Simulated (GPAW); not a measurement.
# How the form of the self-energy moves the gap of WS2 (Tungstenite)

How much does the gap of WS2 (Tungstenite) depend on the approximation to the self-energy?

Calculated with GPAW 26.7.0; LDA and many-body steps on it, plane waves.

### Step 1. Set-up

It takes space group R3m (No. 160, trigonal). The conventional cell has a = 3.158 Å, b = 3.158 Å, c = 18.490 Å, α = 90.00°, β = 90.00°, γ = 120.00°. Nearest to W lie 6 S at 2.39 to 2.42 Å. Nearest to S lie 3 W at 2.39 Å. Nearest to S lie 3 W at 2.42 Å. Farther neighbours and most contacts between anions are not listed.

Coordinates:

```xyz
3
Lattice="1.5790 0.9116 6.1633 -1.5790 0.9116 6.1633 0.0000 -1.8233 6.1633" Properties=species:S:1:pos:R:3 pbc="T T T"
W     0.0000    0.0000    0.0000
S     0.0000    0.0000    4.6170
S     0.0000    0.0000    7.7473
```

The cell and positions come from the Crystallography Open Database and are kept as given unless a step says otherwise. Spin-orbit coupling is left out unless a step names it.

### Step 2. Empty states on the mesh, 6×6×6 mesh, 96 bands

This step: GPAW 26.7.0; DFT, LDA, plane waves, PAW.

The sums over transitions need many empty states on a uniform mesh; this step solves for them.

Contents of run.py:

```python
import json
import numpy as np
from gpaw.mpi import world
from gpaw import GPAW

calc = GPAW('gs.gpw').fixed_density(kpts={'size': (6, 6, 6), 'gamma': True},
    parallel={'domain': 1, 'band': 1},
    txt='nscf.txt')
calc.diagonalize_full_hamiltonian(nbands=96)
calc.write('full.gpw', mode='all')
res = {}
kpts = calc.get_ibz_k_points()
res['kpts'] = kpts
res['eigenvalues'] = [calc.get_eigenvalues(kpt=k) for k in range(len(kpts))]
res['n_electrons'] = calc.get_number_of_electrons()

if world.rank == 0:
    with open('result.json', 'w') as f:
        json.dump(res, f, default=lambda x: x.tolist())
```

Command:

```
$ mpirun -n 4 gpaw python run.py
```

Numbers of over 12 decimals in the logs are rounded to 6 here.

What it wrote:

```text
Diagonalizing LCAO Hamiltonian
Converting LCAO to pw mode
convergence criteria:
- Maximum integral of absolute [eigenst]ate change: 4e-08 eV^2 / valence electron
maximum number of iterations: 100

SCF iterations
|iter     |     time |      energy | eigst |  dens |
|iter:   1|  |             | +0.50 |       |
|iter:   2|  |             | -1.10 |       |
|iter:   3|  |             | -2.56 |       |
|iter:   4|  |             | -3.81 |       |
|iter:   5|  |             | -4.95 |       |
|iter:   6|  |             | -6.13 |       |
|iter:   7|  |             | -7.20 |       |
|iter:   8|  |             | -7.74c|       |
SCF steps: 8
  __  _  _
 | _ |_)|_||  |
 |__||  | ||/\| - 26.7.0

Input parameters:
  mode=PW(ecut=450.000000),
  convergence={'density': 1e-06, 'bands': -3},
  gpts=array([32, 32, 32]),
  kpts=MonkhorstPack(size=(6, 6, 6), gamma=True),
  maxiter=100,
  nbands=20,
  occupations=Occupations(name='fermi-dirac', width=0.001, fixmagmom=False),
  parallel={'domain': 1, 'band': 1},
  xc=XC(name='LDA')
Matrix size: 1182x1182
# Writing to full.gpw (mode='all')
  [... matrices ...]

timing:  # [seconds]
  Total: 16.053  # ━━━━━━━━━━━━━━━━━━━━━━━━━━━━━━━━━━━━━━━━━━━━━━━━━━━━━━━━━━
```

Wall time 24 s (4 MPI ranks of Arm Neoverse V1, shared host); peak memory 1.4 GiB.

This step gave:

```yaml
gap: 0.9419 eV
k_of_the_valence_top: 0.5, 0.5, 0.5
k_of_the_conduction_bottom: 0.1667, 0, -0.1667
least_direct_gap: 1.879 eV
k_points_computed: 32
lowest_point_of_the_top_converged_band_above_the_valence_top: 65.4704 eV
```

On this mesh the gap is 0.942 eV.

### Step 3. G0W0, Godby-Needs plasmon pole

Now the one-shot GW correction: screening in the RPA, then the self-energy of the levels asked for.

This step: G0W0 with a vertex from the rALDA kernel on LDA, plane waves, PAW.

Contents of run.py:

```python
import json
import numpy as np
from gpaw.mpi import world
from gpaw.response.g0w0 import G0W0

gw = G0W0('full.gpw',
    filename='gw',
    kpts=[0, 1, 20, 31],
    bands=(11, 15),
    ecut=80,
    nbands=86,
    integrate_gamma='WS',
    ppa=True,
    xc='rALDA',
    fxc_mode=None,
    fxc_modes=['GWP', 'GWS', 'GWG'],
    do_GW_too=True)
gw.calculate()
res = {mode: {k: v for k, v in r.items() if k != 'sigma_eskwn'}
       for mode, r in gw.all_results.items()}

if world.rank == 0:
    with open('result.json', 'w') as f:
        json.dump(res, f, default=lambda x: x.tolist())
```

Command:

```
$ mpirun -n 4 gpaw python run.py
```

What it wrote:

```text
Using integrator: PointIntegrator
FrequencyGridDescriptor(from 0.000+0.000j to 0.000+27.211j eV, 2 points)
Nonperiodic BCs:  [False False False]
Using integrator: PointIntegrator
FrequencyGridDescriptor(from 0.000+0.000j to 0.000+27.211j eV, 2 points)
Nonperiodic BCs:  [False False False]
  ___  _ _ _
 |   || | | |
 | | || | | |
 |__ ||_____|
 |___|

BZ k-points: Symmetries present (total): 6

  [... matrices ...]
216 k-points: 6 x 6 x 6 Monkhorst-Pack grid + [1/12,1/12,1/12]
32 k-points in the irreducible part of the Brillouin zone
       k-points in crystal coordinates                weights
   0:     0.00000000    0.00000000    0.00000000          1/216
   1:     0.16666667    0.00000000   -0.16666667          6/216
   2:     0.16666667    0.00000000    0.00000000          6/216
   3:     0.16666667    0.16666667   -0.16666667          6/216
   4:     0.16666667    0.16666667    0.00000000          6/216
   5:     0.16666667    0.16666667    0.16666667          2/216
   6:     0.33333333   -0.16666667   -0.16666667          6/216
   7:     0.33333333    0.00000000   -0.33333333          6/216
   8:     0.33333333    0.00000000   -0.16666667         12/216
   9:     0.33333333    0.00000000    0.00000000          6/216
          ...
  31:     0.50000000    0.50000000    0.50000000          1/216

Distributing spins, k-points and bands (1 x 4 x 4) over 4 processes
Number of blocks: 1

Quasi particle states:
k-points (IBZ indices): [0, 1, 20, 31]
Band range: (11, 15)
  [... matrices ...]
Computational parameters:
Plane wave cut-off: 80 eV
Number of bands: 86
Coulomb cutoff: None
Broadening: 0.1 eV

fxc modes: GW, GWG, GWP, GWS
Kernel: rALDA
Using Godby-Needs plasmon-pole approximation:
  Fitting energy: i*E0, E0 = 1.000 Hartree
Summing all q:

Calculating screened Coulomb potential
No Coulomb truncation
FrequencyGridDescriptor(from 0.000+0.000j to 0.000+27.211j eV, 2 points)
Removing empty qpoint cache files...

Calculating chi0 body with:
    Ground state adapter containing:
    Number of spins: 1
    Number of kpoints: 216
    Number of irreducible kpoints: 32
    Number of completely occupied states: 13
    Number of partially occupied states: 13
    Occupied states memory: 6.5 M / cpu

    Linear response parametrization:
    q_c: [1.3877787807814457e-17, 1.3877787807814457e-17, 1.3877787807814457e-17]
    Number of frequency points: 2
    Planewave cutoff: 80.0
    Number of bands: 86
    Number of planewaves: 87
    Broadening (eta): 1e-06
    comm.size: 4
    kncomm.size: 4
    blockcomm.size: 1

    Memory estimate of potentially large arrays:
        chi0_wGG: 0.230988 M / cpu
Integrating chi0 body.

Symmetries of q_c:
    Direct symmetries (Uq -> q): 6
    Indirect symmetries (TUq -> q): 6
In total 12 allowed symmetries.

  [... matrices ...]
32 groups of equivalent kpoints. 85.185185% reduction.

Integral kind: response function
Integrating chi0 head and wings.

Symmetries of q_c:
    Direct symmetries (Uq -> q): 6
    Indirect symmetries (TUq -> q): 6
In total 12 allowed symmetries.

  [... matrices ...]
32 groups of equivalent kpoints. 85.185185% reduction.

Integral kind: response function wings
Calculating rALDA kernel at 80.0 eV cutoff
q point 0 complete
q point 1 complete
q point 2 complete
q point 3 complete
q point 4 complete
q point 5 complete
[...]
q point 9 complete
q point 10 complete
q point 11 complete
[... the further q-points ...]

Results:
f:      Occupation numbers
eps:     KS-eigenvalues [eV]
vxc:     KS vxc [eV]
exx:     Exact exchange [eV]
sigma:   Self-energies [eV]
dsigma:  Self-energy derivatives
Z:       Renormalization factors
qp:      QP-energies [eV]

k-point 0 (0): (0.000, 0.000, 0.000)                GWP
band       f     eps     vxc     exx   sigma  dsigma       Z      qp
                                                                  GWP
  11   1.000   7.043 -16.497 -18.603   2.085  -0.280   0.781   7.027
  12   1.000   7.345 -17.166 -18.265   1.376  -0.274   0.785   7.563
  13   0.000  10.753 -18.513 -13.705  -3.668  -0.272   0.786  11.649
  14   0.000  10.753 -18.513 -13.705  -3.668  -0.272   0.786  11.649
                                                                  GWS
  11   1.000   7.043 -16.497 -18.603   2.297  -0.246   0.802   7.197
  12   1.000   7.345 -17.166 -18.265   1.619  -0.244   0.804   7.764
[...]
GWG
[...]
GW
[...]
k-point 1 (1): (0.167, 0.000, -0.167)                GWP
band       f     eps     vxc     exx   sigma  dsigma       Z      qp
                                                                  GWP
[...]
GWS
[...]
GWG
[...]
GW
[...]
k-point 2 (20): (0.500, 0.167, -0.167)                GWP
band       f     eps     vxc     exx   sigma  dsigma       Z      qp
                                                                  GWP
[...]
GWS
[...]
GWG
[...]
GW
[...]
k-point 3 (31): (0.500, 0.500, 0.500)                GWP
band       f     eps     vxc     exx   sigma  dsigma       Z      qp
                                                                  GWP
[...]
GWS
[...]
GWG
[...]
GW
[...]
12   1.000   8.593 -19.178 -19.471   0.844  -0.262   0.792   9.030
  13   0.000  10.869 -18.679 -13.819  -3.623  -0.262   0.793  11.850
  14   0.000  10.869 -18.679 -13.819  -3.623  -0.262   0.793  11.850
```

Wall time 15 min (4 MPI ranks); peak memory 4.8 GiB.

This step gave:

```yaml
gap_with_the_vertex_in_the_polarisability: 1.303 eV
gap_with_the_vertex_in_the_self_energy: 1.396 eV
gap_with_the_vertex_in_both: 1.366 eV
g0w0_gap_on_the_mesh: 1.336 eV
least_direct_g0w0_gap_on_the_computed_points: 2.521 eV
z_at_the_valence_top: 0.7922
z_at_the_conduction_bottom: 0.8003
starting_gap_on_the_mesh: 0.9419 eV
k_of_the_valence_top: 0.5, 0.5, 0.5
k_of_the_conduction_bottom: 0.1667, 0, -0.1667
```

The gap on the mesh goes from 0.94 eV to 1.34 eV, a correction of +0.39 eV.

### Step 4. G0W0 with rALDA vertex

run.py: that of step 3 with these lines changed.

```diff
@@ -9,4 +9,4 @@
     bands=(11, 15),
-    ecut=80,
-    nbands=86,
+    ecut=48,
+    nbands=40,
     integrate_gamma='WS',
@@ -14,5 +14,3 @@
     xc='rALDA',
-    fxc_mode=None,
-    fxc_modes=['GWP', 'GWS', 'GWG'],
-    do_GW_too=True)
+    fxc_mode='GWG')
 gw.calculate()
```

Command:

```
$ mpirun -n 4 gpaw python run.py
```

What it wrote:

```text
Using integrator: PointIntegrator
FrequencyGridDescriptor(from 0.000+0.000j to 0.000+27.211j eV, 2 points)
Nonperiodic BCs:  [False False False]
Using integrator: PointIntegrator
FrequencyGridDescriptor(from 0.000+0.000j to 0.000+27.211j eV, 2 points)
Nonperiodic BCs:  [False False False]
  ___  _ _ _
 |   || | | |
 | | || | | |
 |__ ||_____|
 |___|

BZ k-points: Symmetries present (total): 6

  [... matrices ...]
216 k-points: 6 x 6 x 6 Monkhorst-Pack grid + [1/12,1/12,1/12]
32 k-points in the irreducible part of the Brillouin zone
       k-points in crystal coordinates                weights
   0:     0.00000000    0.00000000    0.00000000          1/216
   1:     0.16666667    0.00000000   -0.16666667          6/216
   2:     0.16666667    0.00000000    0.00000000          6/216
[...]
9:     0.33333333    0.00000000    0.00000000          6/216
          ...
  31:     0.50000000    0.50000000    0.50000000          1/216

Distributing spins, k-points and bands (1 x 4 x 4) over 4 processes
Number of blocks: 1

Quasi particle states:
k-points (IBZ indices): [0, 1, 20, 31]
Band range: (11, 15)
  [... matrices ...]
Computational parameters:
Plane wave cut-off: 48 eV
Number of bands: 40
Coulomb cutoff: None
Broadening: 0.1 eV

fxc modes: GWG
Kernel: rALDA
Using Godby-Needs plasmon-pole approximation:
  Fitting energy: i*E0, E0 = 1.000 Hartree
Summing all q:

Calculating screened Coulomb potential
No Coulomb truncation
FrequencyGridDescriptor(from 0.000+0.000j to 0.000+27.211j eV, 2 points)
Removing empty qpoint cache files...

Calculating chi0 body with:
    Ground state adapter containing:
    Number of spins: 1
    Number of kpoints: 216
    Number of irreducible kpoints: 32
    Number of completely occupied states: 13
[...]
Symmetries of q_c:
    Direct symmetries (Uq -> q): 6
    Indirect symmetries (TUq -> q): 6
In total 12 allowed symmetries.

  [... matrices ...]
32 groups of equivalent kpoints. 85.185185% reduction.

Integral kind: response function
Integrating chi0 head and wings.

Symmetries of q_c:
    Direct symmetries (Uq -> q): 6
    Indirect symmetries (TUq -> q): 6
In total 12 allowed symmetries.

  [... matrices ...]
32 groups of equivalent kpoints. 85.185185% reduction.

Integral kind: response function wings
Calculating rALDA kernel at 48.0 eV cutoff
q point 0 complete
q point 1 complete
q point 2 complete
[...]
q point 10 complete
q point 11 complete
[... the further q-points ...]

Results:
f:      Occupation numbers
eps:     KS-eigenvalues [eV]
vxc:     KS vxc [eV]
exx:     Exact exchange [eV]
sigma:   Self-energies [eV]
dsigma:  Self-energy derivatives
Z:       Renormalization factors
qp:      QP-energies [eV]

k-point 0 (0): (0.000, 0.000, 0.000)                GWG
band       f     eps     vxc     exx   sigma  dsigma       Z      qp
                                                                  GWG
  11   1.000   7.043 -16.497 -18.603   2.676  -0.249   0.800   7.500
  12   1.000   7.345 -17.166 -18.265   1.962  -0.249   0.801   8.037
  13   0.000  10.753 -18.513 -13.705  -2.984  -0.243   0.804  12.219
[...]
k-point 1 (1): (0.167, 0.000, -0.167)                GWG
band       f     eps     vxc     exx   sigma  dsigma       Z      qp
                                                                  GWG
[...]
k-point 2 (20): (0.500, 0.167, -0.167)                GWG
band       f     eps     vxc     exx   sigma  dsigma       Z      qp
                                                                  GWG
[...]
k-point 3 (31): (0.500, 0.500, 0.500)                GWG
band       f     eps     vxc     exx   sigma  dsigma       Z      qp
                                                                  GWG
[...]
13   0.000  10.869 -18.679 -13.819  -3.023  -0.246   0.803  12.344
  14   0.000  10.869 -18.679 -13.819  -3.023  -0.246   0.803  12.344
```

Run time: 4.4 min. Hardware: 4 MPI ranks; peak memory 2.7 GiB; 18 min of CPU time.

This step gave:

```
quasiparticle gap on the mesh                         : 1.330 eV
least direct quasiparticle gap on the computed points : 2.530 eV
Z at the valence top                                  : 0.8004
Z at the conduction bottom                            : 0.8095
starting gap on the mesh                              : 0.9419 eV
k of the valence top                                  : 0.5, 0.5, 0.5
k of the conduction bottom                            : 0.1667, 0, -0.1667
```

Against G0W0 in GPAW (6×6×6 mesh, 86 bands, screening to 80 eV, Godby-Needs plasmon pole), the gap moves by −0.005 eV.

### Step 5. Side by side

Times are wall times on 4 MPI ranks of Arm Neoverse V1, shared host, good to a factor of about two.

```
                           run   mesh  bands  screening cutoff (eV)  DFT gap (eV)  gap on the mesh (eV)  direct (eV)     time
G0W0, Godby-Needs plasmon pole  6×6×6     86                     80         0.942                 1.336        2.521   15 min
        G0W0 with rALDA vertex  6×6×6     40                     48         0.942                 1.330        2.530  4.4 min
```

### Step 6. Results

```json
{
  "G0W0, Godby-Needs plasmon pole": "1.336 eV",
  "G0W0 with rALDA vertex": "1.330 eV",
  "known limits": "not at the basis limit; no spin-orbit coupling"
}
```

**Reading.** G0W0 with rALDA vertex: −0.005 eV against G0W0, Godby-Needs plasmon pole, at other bands or cutoff, so not like for like. With the rALDA kernel as a vertex the gap is 1.30 eV (in the polarisability), 1.40 eV (in the self-energy) and 1.37 eV (in both), against 1.34 eV without. Bands and cutoff are finite, so the gap is not at the basis limit. The miss can reach some tenths of an eV and take either sign; the mesh is an error of its own. These stock PAW sets were not made for GW; the filled d or f shell of W lies in the frozen core, which bears on start and correction. The many-body steps are scalar-relativistic: spin-orbit coupling is not in them.

[Paths, hosts, dates, memory and timing lines, banners, echoed tables and standing remarks are left out of the program output.]

[Logs are printed without paths, hosts, clocks, repeated set-up lines and the standing remarks that a program may print on its own settings, such as how far it seeks lower states.]

[Runs of the session that timed out or met a known fault of the program may be left out.]

[Hosts, paths, dates, database ids (printed as entryN), source tags and the programs' standing remarks are cut or masked in the printed files.]
